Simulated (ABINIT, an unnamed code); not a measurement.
# Converging GW for Al2O3 (R-3) in ABINIT

Wanted: a converged G0W0 gap of Al2O3 (R-3), or an estimate of the limit.

Main program and level: ABINIT 10.8.3; LDA and many-body steps on it, plane waves.

## 1. Starting point

Symmetry: R-3, No. 148, trigonal system. Conventional cell: a = 4.798 Å, b = 4.798 Å, c = 13.388 Å, α = 90.00°, β = 90.00°, γ = 120.00°. Nearest to Al lie 6 O at 1.91 Å. Nearest to Al lie 6 O at 1.92 Å. Nearest to Al lie 6 O at 1.83 to 2.00 Å. O has 4 Al at 1.83 to 2.00 Å nearest. Farther neighbours and most contacts between anions are not listed.

The cell and positions are those that the Materials Project relaxed with its own functionals (PBE, PBE+U or r2SCAN), kept fixed. This is not the form that Al2O3 usually takes at ambient conditions.

## 2. Empty states on the mesh, 2×2×2 mesh, 184 bands

This step: ABINIT 10.8.3; DFT, LDA, plane waves, norm-conserving pseudopotentials.

The sums over transitions need many empty states on a uniform mesh; this step solves for them.

run.abi reads:

```
acell 3*1.0 Angstrom
rprim 
  2.398800013908 1.384947833785 4.462708699993
  -2.398800013908 1.384947833785 4.462708699993
  0.000000000000 -2.769895667501 4.462708700014
ntypat 2
znucl 13 8
natom 10
typat 1 1 1 1 2 2 2 2 2 2
xred 
  0.000000000000 0.000000000000 0.000000000000
  0.500000000000 0.500000000000 0.500000000000
  0.693198150000 0.693198150000 0.693198150000
  0.306801850000 0.306801850000 0.306801850000
  0.396037710000 0.107972520000 0.720361470000
  0.892027480000 0.279638530000 0.603962290000
  0.279638530000 0.603962290000 0.892027480000
  0.720361470000 0.396037710000 0.107972520000
  0.107972520000 0.720361470000 0.396037710000
  0.603962290000 0.892027480000 0.279638530000
pp_dirpath "pseudos"
pseudos "Al.upf, O.upf"
ecut 36
ngkpt 2 2 2
nshiftk 1
shiftk 0 0 0
kptopt 1
chksymbreak 0
iscf -2
irdden 1
istwfk *1
nband 184
nbdbuf 16
tolwfr 1e-09
nstep 60
prtvol 0
indata_prefix "in"
outdata_prefix "out"
tmpdata_prefix "tmp"
```

On the command line:

```
> OMP_NUM_THREADS=1 mpirun -n 4 abinit run.abi > log
```

Numbers of over 12 decimals in the logs are rounded to 6 here.

The log of the run:

```text
.Version 10.8.3 of ABINIT. v10.8.2 released Aug 2026.

 Symmetries : space group R-3 (#148); Bravais hR (rhombohedral)
[... echo of the input left out ...]
== DATASET  1 ==================================================================
-   mpi_nproc: 4, omp_nthreads: 1 (-1 if OMP is not activated)

--- !DatasetInfo
iteration_state: {dtset: 1, }
dimensions: {natom: 10, nkpt: 4, mband: 184, nsppol: 1, nspinor: 1, nspden: 1, mpw: 6226, }
cutoff_energies: {ecut:  36.0, pawecutdg:  -1.0, }
[...]
2.82871    2.84113    2.87649    2.88086    2.88086    2.91569    2.91569    2.93140
   2.94415    2.94416    2.94694    2.94794    2.94795    2.96529    2.97415    3.01695
 prteigrs : prtvol=0 or 1, do not print more k-points.

== END DATASET(S) ==============================================================
================================================================================

 -outvars: echo values of variables after computation  --------
            nband         184
             nkpt           4
          spgroup         148
 [... the other variables as echoed above ...]

 Calculation completed.
```

It took 53 s on 4 MPI ranks of Arm Neoverse V1, shared host; peak memory 0.46 GiB; 3.6 min of CPU time.

Numbers from this step:

| Item | Value |
| --- | --- |
| gap | 6.045 eV |
| k of the valence top | 0, 0, 0 |
| k of the conduction bottom | 0, 0, 0 |
| least direct gap | 6.045 eV |
| k points computed | 4 |
| lowest point of the top converged band, above the valence top | 70.5782 eV |

On this mesh the gap is 6.045 eV.

The density comes from a self-consistent run that is not shown.

## 3. Screening, 2×2×2 mesh, 42 bands, screening to 62.6 eV

The RPA dielectric matrix is built and inverted for each q.

This step: RPA screening on LDA, plane waves, norm-conserving pseudopotentials.

Changes to run.abi since step 2:

```diff
@@ -28,10 +28,11 @@
 chksymbreak 0
-iscf -2
-irdden 1
 istwfk *1
-nband 184
-nbdbuf 16
-tolwfr 1e-09
-nstep 60
-prtvol 0
+occopt 1
+irdwfk 1
+optdriver 3
+nband 42
+ecuteps 2.3
+inclvkb 2
+awtr 1
+symchi 1
 indata_prefix "in"
```

The log of the run:

```text
.Version 10.8.3 of ABINIT. v10.8.2 released Aug 2026.

 Symmetries : space group R-3 (#148); Bravais hR (rhombohedral)
[... echo of the input left out ...]
== DATASET  1 ==================================================================
-   mpi_nproc: 4, omp_nthreads: 1 (-1 if OMP is not activated)

--- !DatasetInfo
iteration_state: {dtset: 1, }
dimensions: {natom: 10, nkpt: 4, mband: 42, nsppol: 1, nspinor: 1, nspden: 1, mpw: 6226, }
cutoff_energies: {ecut:  36.0, pawecutdg:  -1.0, }
electrons: {nelect:   4.80000000E+01, charge:   0.00000000E+00, occopt:   1.00000000E+00, tsmear:   1.00000000E-02, }

 SCREENING: Calculation of the susceptibility and dielectric matrices

 Based on a program developped by R.W. Godby, V. Olevano, G. Onida, and L. Reining.
 Incorporated in ABINIT by V. Olevano, G.-M. Rignanese, and M. Torrent.
.Using double precision arithmetic ; gwpc =  8

[... cell and pseudopotentials left out ...]
--------------------------------------------------------------------------------

 ==== K-mesh for the wavefunctions ====
 Number of points in the irreducible wedge :     4
[... list of points left out ...]
 Together with  6 symmetry operations and time-reversal symmetry
 yields     8 points in the full Brillouin Zone.

 ==== Q-mesh for the screening function ====
 Number of points in the irreducible wedge :     4
[... list of points left out ...]
 Together with  6 symmetry operations and time-reversal symmetry
 yields     8 points in the full Brillouin Zone.

 setmesh: FFT mesh size selected  =    36x   36x   36
          total number of points  =        46656

 vcoul_init : cutoff-mode = AUXILIARY_FUNCTION
 q-points for optical limit:   1
     1)      0.000010    0.000020    0.000030

- screening: taking advantage of time-reversal symmetry
- Maximum band index for partially occupied states nbvw = 24
- Remaining bands to be divided among processors   nbcw = 18
- Number of bands treated by each node ~4

 Number of electrons calculated from density =   48.0000; Expected =   48.0000
 average of density, n =  0.079959
 r_s =    1.4400
 omega_plasma =   27.2765 [eV]

 calculating chi0 at frequencies [eV] :
  1    0.000000E+00    0.000000E+00
  2    0.000000E+00    2.727654E+01

--------------------------------------------------------------------------------
  q-point number  1        q = ( 0.000000, 0.000000, 0.000000) [r.l.u.]
--------------------------------------------------------------------------------
[... chi0 elements left out ...]
 For q-point:  0.000010 0.000020 0.000030
  dielectric constant =   2.8375
  dielectric constant without local fields =   2.9238

  Average fulfillment of the sum rule on Im[epsilon] for q-point    1 :     16.82  [%]
[... wings left out ...]
  q-point number  2        q = ( 0.500000, 0.000000, 0.000000) [r.l.u.]
--------------------------------------------------------------------------------
[... chi0 elements left out ...]
  Average fulfillment of the sum rule on Im[epsilon] for q-point    2 :     24.62  [%]

 [... 2 further q-points ...]
```

The job ended after 7.7 s (4 MPI ranks; peak memory 0.81 GiB; 30 s of CPU time).

This step gave:

- ε∞ with local fields, on this mesh, along the program's q direction: 2.837
- the same without local fields: 2.924
- plasma frequency: 27.28 eV
- plane waves in the screening matrix: 107

Local fields lower ε∞ by 3 %. On a Γ-centred mesh this coarse the value itself is usually too large, while a short band sum pulls it down.

## 4. 42 bands, 62.6 eV

The self-energy is evaluated for the states that the input lists, and the levels follow from it, in one-shot runs by the linearised quasiparticle equation.

This step: G0W0 on LDA, plane waves, norm-conserving pseudopotentials.

Changes to run.abi since step 3:

```diff
@@ -31,8 +31,15 @@
 irdwfk 1
-optdriver 3
+optdriver 4
 nband 42
+gwcalctyp 0
+ecutsigx 36
+symsigma 1
+nkptgw 1
+kptgw 
+  0.0000000000 0.0000000000 0.0000000000
+bdgw 
+  23 26
 ecuteps 2.3
-inclvkb 2
-awtr 1
-symchi 1
+irdscr 1
+ppmodel 1
 indata_prefix "in"
```

The log of the run:

```text
.Version 10.8.3 of ABINIT. v10.8.2 released Aug 2026.

 Symmetries : space group R-3 (#148); Bravais hR (rhombohedral)
[... echo of the input left out ...]
== DATASET  1 ==================================================================
-   mpi_nproc: 4, omp_nthreads: 1 (-1 if OMP is not activated)

--- !DatasetInfo
iteration_state: {dtset: 1, }
dimensions: {natom: 10, nkpt: 4, mband: 42, nsppol: 1, nspinor: 1, nspden: 1, mpw: 6226, }
cutoff_energies: {ecut:  36.0, pawecutdg:  -1.0, }
electrons: {nelect:   4.80000000E+01, charge:   0.00000000E+00, occopt:   1.00000000E+00, tsmear:   1.00000000E-02, }

 SIGMA: Calculation of the GW corrections

 Based on a program developped by R.W. Godby, V. Olevano, G. Onida, and L. Reining.
 Incorporated in ABINIT by V. Olevano, G.-M. Rignanese, and M. Torrent.
.Using double precision arithmetic ; gwpc =  8

[... cell and pseudopotentials left out ...]
--------------------------------------------------------------------------------

 ==== K-mesh for the wavefunctions ====
 Number of points in the irreducible wedge :     4
[... list of points left out ...]
 Together with  6 symmetry operations and time-reversal symmetry
 yields     8 points in the full Brillouin Zone.

 ==== Q-mesh for screening function ====
 Number of points in the irreducible wedge :     4
[... list of points left out ...]
 Together with  6 symmetry operations and time-reversal symmetry
 yields     8 points in the full Brillouin Zone.

 vcoul_init : cutoff-mode = AUXILIARY_FUNCTION
 q-points for optical limit:   1
     1)      0.000010    0.000020    0.000030
 setmesh: FFT mesh size selected  =    54x   54x   54
          total number of points  =       157464

 Number of electrons calculated from density =   48.0000; Expected =   48.0000
 average of density, n =  0.079959
 r_s =    1.4400
 omega_plasma =   27.2765 [eV]

 === KS Band Gaps ===
  >>>> For spin  1
   Minimum direct gap =   6.0449 [eV], located at k-point      :   0.0000  0.0000  0.0000
   Fundamental gap    =   6.0449 [eV], Top of valence bands at :   0.0000  0.0000  0.0000
                                       Bottom of conduction at :   0.0000  0.0000  0.0000
 SIGMA fundamental parameters:
 PLASMON POLE MODEL  1
 number of plane-waves for SigmaX                 6209
 number of plane-waves for SigmaC and W            107
 number of plane-waves for wavefunctions          6209
 number of bands                                    42
 number of independent spin polarizations            1
 number of spinorial components                      1
 number of k-points in IBZ                           4
 number of q-points in IBZ                           4
 number of symmetry operations                       6
 number of k-points in BZ                            8
 number of q-points in BZ                            8
 number of frequencies for dSigma/dE                 9
 frequency step for dSigma/dE [eV]                0.25
 number of omega for Sigma on real axis              0
 max omega for Sigma on real axis  [eV]           0.00
 zcut for avoiding poles [eV]                     0.10

 EPSILON^-1 parameters (SCR file):
 dimension of the eps^-1 matrix on file            107
 dimension of the eps^-1 matrix used               107
 number of plane-waves for wavefunctions          6209
 number of bands                                    42
 number of q-points in IBZ                           4
 number of frequencies                               2
 number of real frequencies                          1
 number of imag frequencies                          1

 matrix elements of self-energy operator (all in [eV])

 Perturbative Calculation

--- !SelfEnergy_ee
iteration_state: {dtset: 1, }
kpoint     : [   0.000,    0.000,    0.000, ]
spin       : 1
KS_gap     :    6.045
QP_gap     :    9.142
Delta_QP_KS:    3.098
data: !SigmaeeData |
     Band     E0 <VxcDFT>   SigX SigC(E0)      Z dSigC/dE  Sig(E)    E-E0       E
       23   4.754 -20.034 -25.114   4.358   0.822  -0.217 -20.627  -0.593   4.161
       24   4.754 -20.034 -25.114   4.358   0.822  -0.217 -20.627  -0.593   4.161
       25  10.799 -13.603  -8.392  -2.336   0.871  -0.148 -11.099   2.504  13.303
       26  13.646 -11.983  -6.257  -2.383   0.875  -0.143  -9.058   2.925  16.571

== END DATASET(S) ==============================================================
================================================================================

 -outvars: echo values of variables after computation  --------
           etotal      0.0000000000E+00
            nband          42
             nkpt           4
          spgroup         148
 [... the other variables as echoed above ...]

 Calculation completed.
```

It took 2.6 s on 4 MPI ranks; peak memory 0.18 GiB; 10 s of CPU time.

This step gave:

| Item | Value |
| --- | --- |
| G0W0 gap on the points computed | 9.142 eV |
| starting gap on the mesh | 6.045 eV |
| k of the valence top | 0, 0, 0 |
| k of the conduction bottom | 0, 0, 0 |
| Z at the valence top | 0.822 |
| Z at the conduction bottom | 0.871 |
| least direct G0W0 gap on the computed points | 9.142 eV |

The gap on the mesh goes from 6.04 eV to 9.14 eV, a correction of +3.10 eV.

## 5. Screening, 2×2×2 mesh, 82 bands, screening to 114.3 eV

This step: RPA screening on LDA, plane waves, norm-conserving pseudopotentials.

Changes to run.abi since step 4:

```diff
@@ -31,15 +31,8 @@
 irdwfk 1
-optdriver 4
-nband 42
-gwcalctyp 0
-ecutsigx 36
-symsigma 1
-nkptgw 1
-kptgw 
-  0.0000000000 0.0000000000 0.0000000000
-bdgw 
-  23 26
-ecuteps 2.3
-irdscr 1
-ppmodel 1
+optdriver 3
+nband 82
+ecuteps 4.2
+inclvkb 2
+awtr 1
+symchi 1
 indata_prefix "in"
```

The log of the run:

```text
.Version 10.8.3 of ABINIT. v10.8.2 released Aug 2026.

 Symmetries : space group R-3 (#148); Bravais hR (rhombohedral)
[... echo of the input left out ...]
== DATASET  1 ==================================================================
-   mpi_nproc: 4, omp_nthreads: 1 (-1 if OMP is not activated)

--- !DatasetInfo
iteration_state: {dtset: 1, }
dimensions: {natom: 10, nkpt: 4, mband: 82, nsppol: 1, nspinor: 1, nspden: 1, mpw: 6226, }
cutoff_energies: {ecut:  36.0, pawecutdg:  -1.0, }
electrons: {nelect:   4.80000000E+01, charge:   0.00000000E+00, occopt:   1.00000000E+00, tsmear:   1.00000000E-02, }

 SCREENING: Calculation of the susceptibility and dielectric matrices

 Based on a program developped by R.W. Godby, V. Olevano, G. Onida, and L. Reining.
 Incorporated in ABINIT by V. Olevano, G.-M. Rignanese, and M. Torrent.
.Using double precision arithmetic ; gwpc =  8

[... cell and pseudopotentials left out ...]
--------------------------------------------------------------------------------

 ==== K-mesh for the wavefunctions ====
 Number of points in the irreducible wedge :     4
[... list of points left out ...]
 Together with  6 symmetry operations and time-reversal symmetry
 yields     8 points in the full Brillouin Zone.

 ==== Q-mesh for the screening function ====
 Number of points in the irreducible wedge :     4
[... list of points left out ...]
 Together with  6 symmetry operations and time-reversal symmetry
 yields     8 points in the full Brillouin Zone.

 setmesh: FFT mesh size selected  =    36x   36x   36
          total number of points  =        46656

 vcoul_init : cutoff-mode = AUXILIARY_FUNCTION
 q-points for optical limit:   1
     1)      0.000010    0.000020    0.000030

- screening: taking advantage of time-reversal symmetry
- Maximum band index for partially occupied states nbvw = 24
- Remaining bands to be divided among processors   nbcw = 58
- Number of bands treated by each node ~14

 Number of electrons calculated from density =   48.0000; Expected =   48.0000
 average of density, n =  0.079959
 r_s =    1.4400
 omega_plasma =   27.2765 [eV]

 calculating chi0 at frequencies [eV] :
  1    0.000000E+00    0.000000E+00
  2    0.000000E+00    2.727654E+01

--------------------------------------------------------------------------------
  q-point number  1        q = ( 0.000000, 0.000000, 0.000000) [r.l.u.]
--------------------------------------------------------------------------------
[... chi0 elements left out ...]
 For q-point:  0.000010 0.000020 0.000030
  dielectric constant =   3.0258
  dielectric constant without local fields =   3.2520

  Average fulfillment of the sum rule on Im[epsilon] for q-point    1 :     39.13  [%]
[... wings left out ...]
  q-point number  2        q = ( 0.500000, 0.000000, 0.000000) [r.l.u.]
--------------------------------------------------------------------------------
[... chi0 elements left out ...]
  Average fulfillment of the sum rule on Im[epsilon] for q-point    2 :     47.37  [%]

 [... 2 further q-points ...]
```

Elapsed: 19 s, on 4 MPI ranks; peak memory 1.1 GiB; 75 s of CPU time.

Numbers from this step:

```
ε∞ with local fields, on this mesh, along the program's q direction : 3.026
the same without local fields                                       : 3.252
plasma frequency                                                    : 27.28 eV
plane waves in the screening matrix                                 : 253
```

(Part 1 of 2 ends here.)

[Paths, hosts, dates, memory and timing lines, banners, echoed tables and standing remarks are left out of the program output.]

[Logs are printed without paths, hosts, clocks, repeated set-up lines and the standing remarks that a program may print on its own settings, such as how far it seeks lower states.]

[Runs of the session that timed out or met a known fault of the program may be left out.]

[Hosts, paths, dates, database ids (printed as entryN), source tags and the programs' standing remarks are cut or masked in the printed files.]

[G0W0 gaps are taken among the corrected bands and points alone; a level outside them can change the order at an edge.]

[Where the unnamed code stands beside ABINIT at settings called matched, ABINIT's density can come from a denser mesh and the files from another edition; pairs whose starting gaps differed by over 0.03 eV were left out, so agreement reads better than it is.]
